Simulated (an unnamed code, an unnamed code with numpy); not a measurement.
# SrGaGeH: band edges against volume, part 4 of 4

Wanted: the band edges of SrGaGeH over a range of volumes. The cell was relaxed beforehand at this level; its volume lies 9.0 % under that of the starting entry.

unnamed code; DFT LDA, scalar-relativistic, plane waves, PAW.

So far, gap on the ground-state mesh (eV): step 2 (tight relaxation) 0.343; step 5 (effective masses, V/V0 1.06) 0.348; step 8 (curvature at the band edges, V/V0 1.03) 0.394; step 11 (effective masses, V/V0 0.97) 0.295; step 14 (effective masses, V/V0 0.94) 0.255.

### 18. Another volume, V/V0 0.85

The next volume of the series.

The cell differs from the one that the last finished run ended in (a 4.074 → 3.933 Å, b 4.074 → 3.933 Å, c 4.473 → 4.532 Å).

Contents of input.yaml:

```yaml
crystal:
  lattice:
    - [3.9333381269, 0.0, 0.0]
    - [-1.9666690634, 3.4063707396, 0.0]
    - [0.0, 0.0, 4.5320160412]
  atoms:
    - { symbol: Sr, position: [0.3333333333, 0.6666666667, -0.0039450138] }
    - { symbol: Ga, position: [0.0, 0.0, 0.553486715] }
    - { symbol: Ge, position: [0.6666666667, 0.3333333333, 0.4339873796] }
    - { symbol: H, position: [0.0, 0.0, 0.9150709192] }
kpoints:
  mp_grid: { grid: [12, 12, 8] }
hamiltonian:
  xc: lda
scf:
  occupations: { method: gaussian, width: 0.02 }
output:
  forces: true
  stress: true
  eigenvalues: true
relax:
  adjacent_minimum: "off"
  f_tol: 0.001
  max_steps: 60
  cell: { stress_tol: 0.02, fix: [volume] }
```

On the command line:

```sh
> dft run input.yaml --threads 4 --pin off --max-ram 8192MiB --backend cpu --events-out ev --progress --plain --runs-dir out
```

Numbers of over 12 decimals in the logs are rounded to 6 here.

The log of the run:

```text
[...]
Crystal: 4 atoms, lattice volume = 60.722 Å³
Basis set: ecut = 420 eV, 1191 PW (Γ)
Bands: 23, of which v1, the nominal top of the filled ones, is band 19 counted from 1 (18 counted from 0)
Symmetry: 6 space group operations
[...]
k-points: 131 of 1152 (time reversal used)
[...]
cell:  # Å, volume = 60.7218 Å³
    - [4.039653, -2.964774997359619e-11, 0]
    - [-2.019826, 3.498442, -1.4713134436048333e-18]
    - [0, -1.9117605846976143e-18, 4.296610]
  atoms:
    - { symbol: Sr, position: [0.333333, 0.666667, -0.012888] }
    - { symbol: Ga, position: [0, -3.5020045659461024e-19, 0.539262] }
    - { symbol: Ge, position: [0.666667, 0.333333, 0.432501] }
    - { symbol: H, position: [1.6263365104009564e-19, 6.069570487174948e-19, 0.939726] }
[key lines of the parts left out:]
SCF converged after 5 iterations
Free energy (F): -11384.556839 eV
Fermi energy:    11.791952 eV
P = ⅓ Tr σ = 11.4972 GPa (114.972 kbar)
```

Elapsed: 47 s, on 4 threads of Arm Neoverse V2, shared host; peak memory 0.55 GiB.

The relaxation ends with a largest force component of 9.8e-5 eV/Å.

### 19. Band mesh and path, band mesh 12×12×10, V/V0 0.85

Contents of input.yaml:

```yaml
crystal:
  lattice:
    - [4.0396528804, 0.0, 0.0]
    - [-2.0198264402, 3.4984420169, 0.0]
    - [0.0, 0.0, 4.2966097029]
  atoms:
    - { symbol: Sr, position: [0.3333333333, 0.6666666667, -0.0128877911] }
    - { symbol: Ga, position: [0.0, 0.0, 0.5392615208] }
    - { symbol: Ge, position: [0.6666666667, 0.3333333333, 0.4325006663] }
    - { symbol: H, position: [0.0, 0.0, 0.939725604] }
kpoints:
  mp_grid: { grid: [12, 12, 8] }
  band_path:
    path:
      - [[0.0, 0.0, 0.0], [0.5, 0.0, 0.0], [0.33333333, 0.33333333, 0.0], [0.0, 0.0, 0.0], [0.0, 0.0, 0.5], [0.5, 0.0, 0.5], [0.33333333, 0.33333333, 0.5], [0.0, 0.0, 0.5]]
      - [[0.5, 0.0, 0.5], [0.5, 0.0, 0.0]]
      - [[0.33333333, 0.33333333, 0.5], [0.33333333, 0.33333333, 0.0]]
    npoints: 8
hamiltonian:
  xc: lda
scf:
  occupations: { method: gaussian, width: 0.01 }
  n_extra_bands: 10
output:
  eigenvalues: true
  boltztrap: { nscf_kmesh: [12, 12, 10] }
checkpoint:
  read: start.run
  write: ck
  compress: false
  write_wavefunctions: false
  write_every: 100000
```

The log of the run:

```text
[...]
Crystal: 4 atoms, lattice volume = 60.722 Å³
Basis set: ecut = 420 eV, 1203 PW (Γ)
Bands: 29, of which v1, the nominal top of the filled ones, is band 19 counted from 1 (18 counted from 0)
Symmetry: 6 space group operations
[...]
k-points: 131 of 1152 (time reversal used)
[...]
--- Band table (eV; the first three rows and the last of 131) ---
  k-point 0: bands = [... 15 lower, 6.8975, 9.8729, 10.0288, 10.0288, 11.9826, 14.9131, 14.9131, 16.2017, ... 6 higher]
  k-point 1: bands = [... 15 lower, 6.4689, 10.1108, 10.1255, 10.1255, 12.2216, 14.2609, 14.2609, 16.1347, ... 6 higher]
  k-point 2: bands = [... 15 lower, 5.5760, 10.3949, 10.3949, 10.6012, 12.7321, 13.4651, 13.4651, 15.2075, ... 6 higher]
  k-point 130: bands = [... 15 lower, 3.6328, 6.5529, 7.9386, 9.7559, 14.5535, 15.9468, 16.2320, 17.1438, ... 6 higher]
[key lines of the parts left out:]
SCF converged after 3 iterations
Free energy (F): -11384.556839 eV
Fermi energy:    11.793108 eV
```

It took 11 s on 4 threads; peak memory 0.54 GiB.

### 20. Curvature at the band edges, V/V0 0.85

input.yaml, the sections that differ from step 19:

```yaml
kpoints:
  mp_grid: { grid: [12, 12, 8] }
output:
  eigenvalues: true
  eigenstates:
    kpoints:
      - [0.0, 0.434506123, -0.184128245]
      - [0.005143446, 0.4319344, -0.184128245]
      - [0.0, 0.438960478, -0.184128245]
      - [0.0, 0.434506123, -0.178657632]
      - [0.003636965, 0.435837345, -0.184128245]
      - [0.003636965, 0.429537936, -0.184128245]
      - [0.003636965, 0.43268764, -0.180259937]
      - [0.003636965, 0.43268764, -0.187996553]
      [... 204 more points cut here ...]
# crystal, hamiltonian, scf, checkpoint: as in step 19
```

The log of the run:

```text
[...]
Crystal: 4 atoms, lattice volume = 60.722 Å³
Basis set: ecut = 420 eV, 1203 PW (Γ)
Bands: 29, of which v1, the nominal top of the filled ones, is band 19 counted from 1 (18 counted from 0)
Symmetry: 6 space group operations
[...]
k-points: 131 of 1152 (time reversal used)
[...]
--- Band table (eV; the first three rows and the last of 131) ---
  k-point 0: bands = [... 15 lower, 6.8975, 9.8729, 10.0288, 10.0288, 11.9826, 14.9131, 14.9131, 16.2017, ... 6 higher]
  k-point 1: bands = [... 15 lower, 6.4689, 10.1108, 10.1255, 10.1255, 12.2216, 14.2609, 14.2609, 16.1347, ... 6 higher]
  k-point 2: bands = [... 15 lower, 5.5760, 10.3949, 10.3949, 10.6012, 12.7321, 13.4651, 13.4651, 15.2075, ... 6 higher]
  k-point 130: bands = [... 15 lower, 3.6328, 6.5529, 7.9386, 9.7559, 14.5535, 15.9468, 16.2320, 17.1438, ... 6 higher]
[key lines of the parts left out:]
SCF converged after 3 iterations
Free energy (F): -11384.556839 eV
Fermi energy:    11.793108 eV
```

Wall time 11 s (4 threads); peak memory 0.54 GiB; 44 s of CPU time.

At V/V0 = 0.85 the gap is 0.18 eV, from A to k = (0, 0.43, -0.18), against 0.21 eV (A to k = (0, 0.43, -0.16)) at 0.9.

### 21. The series

This step: DFT LDA, scalar-relativistic, plane waves, PAW (unnamed code with numpy post-processing).

Series, by row:

```csv
V/V0,pressure (GPa),gap (eV),VBM,CBM,electron conductivity mass (m_e),hole conductivity mass (m_e)
1.06,-2.74,0.3485,A,A,0.0323,0.178
1.03,-1.47,0.3938,A,M,0.26,0.183
0.97,1.7,0.2951,A,M,0.278,0.179
0.94,3.66,0.2545,A,M,0.299,0.17
0.9,6.75,0.2123,A,general,0.241,0.159
0.85,11.5,0.1761,A,general,0.225,0.14
```

Gap against pressure:

```csv
pressure (GPa),gap (eV)
-2.74,0.348
-1.47,0.394
1.70,0.295
3.66,0.255
6.75,0.212
11.50,0.176
```

### 22. Results

- V/V0, first and last: 1.06 and 0.85
- pressure (GPa), first and last: -2.74 and 11.5
- gap (eV), first and last: 0.3485 and 0.1761
- CBM, first and last: A and general
- electron conductivity mass (m_e), first and last: 0.0323 and 0.225
- hole conductivity mass (m_e), first and last: 0.178 and 0.14

What this shows: A parabola through the 3 points from -1.5 to 3.7 GPa with the conduction minimum at M gives a gap of 0.34 eV and a slope of -32 meV/GPa at zero pressure. The conduction-band minimum moves to another point within the series. The gap rises and then falls with pressure. A real crystal may change phase within this range. Semilocal functionals usually give gaps that are too small, and light masses that are too light along with them. Spin–orbit coupling is left out, which can shift and split bands of the heavier elements.

[Launcher and loader lines and one remark on files are left out of these logs.]

[Logs are printed without paths, hosts, clocks, repeated set-up lines and the standing remarks that a program may print on its own settings, such as how far it seeks lower states.]

[Hosts, paths, dates, database ids (printed as entryN), source tags and the programs' standing remarks are cut or masked in the printed files.]
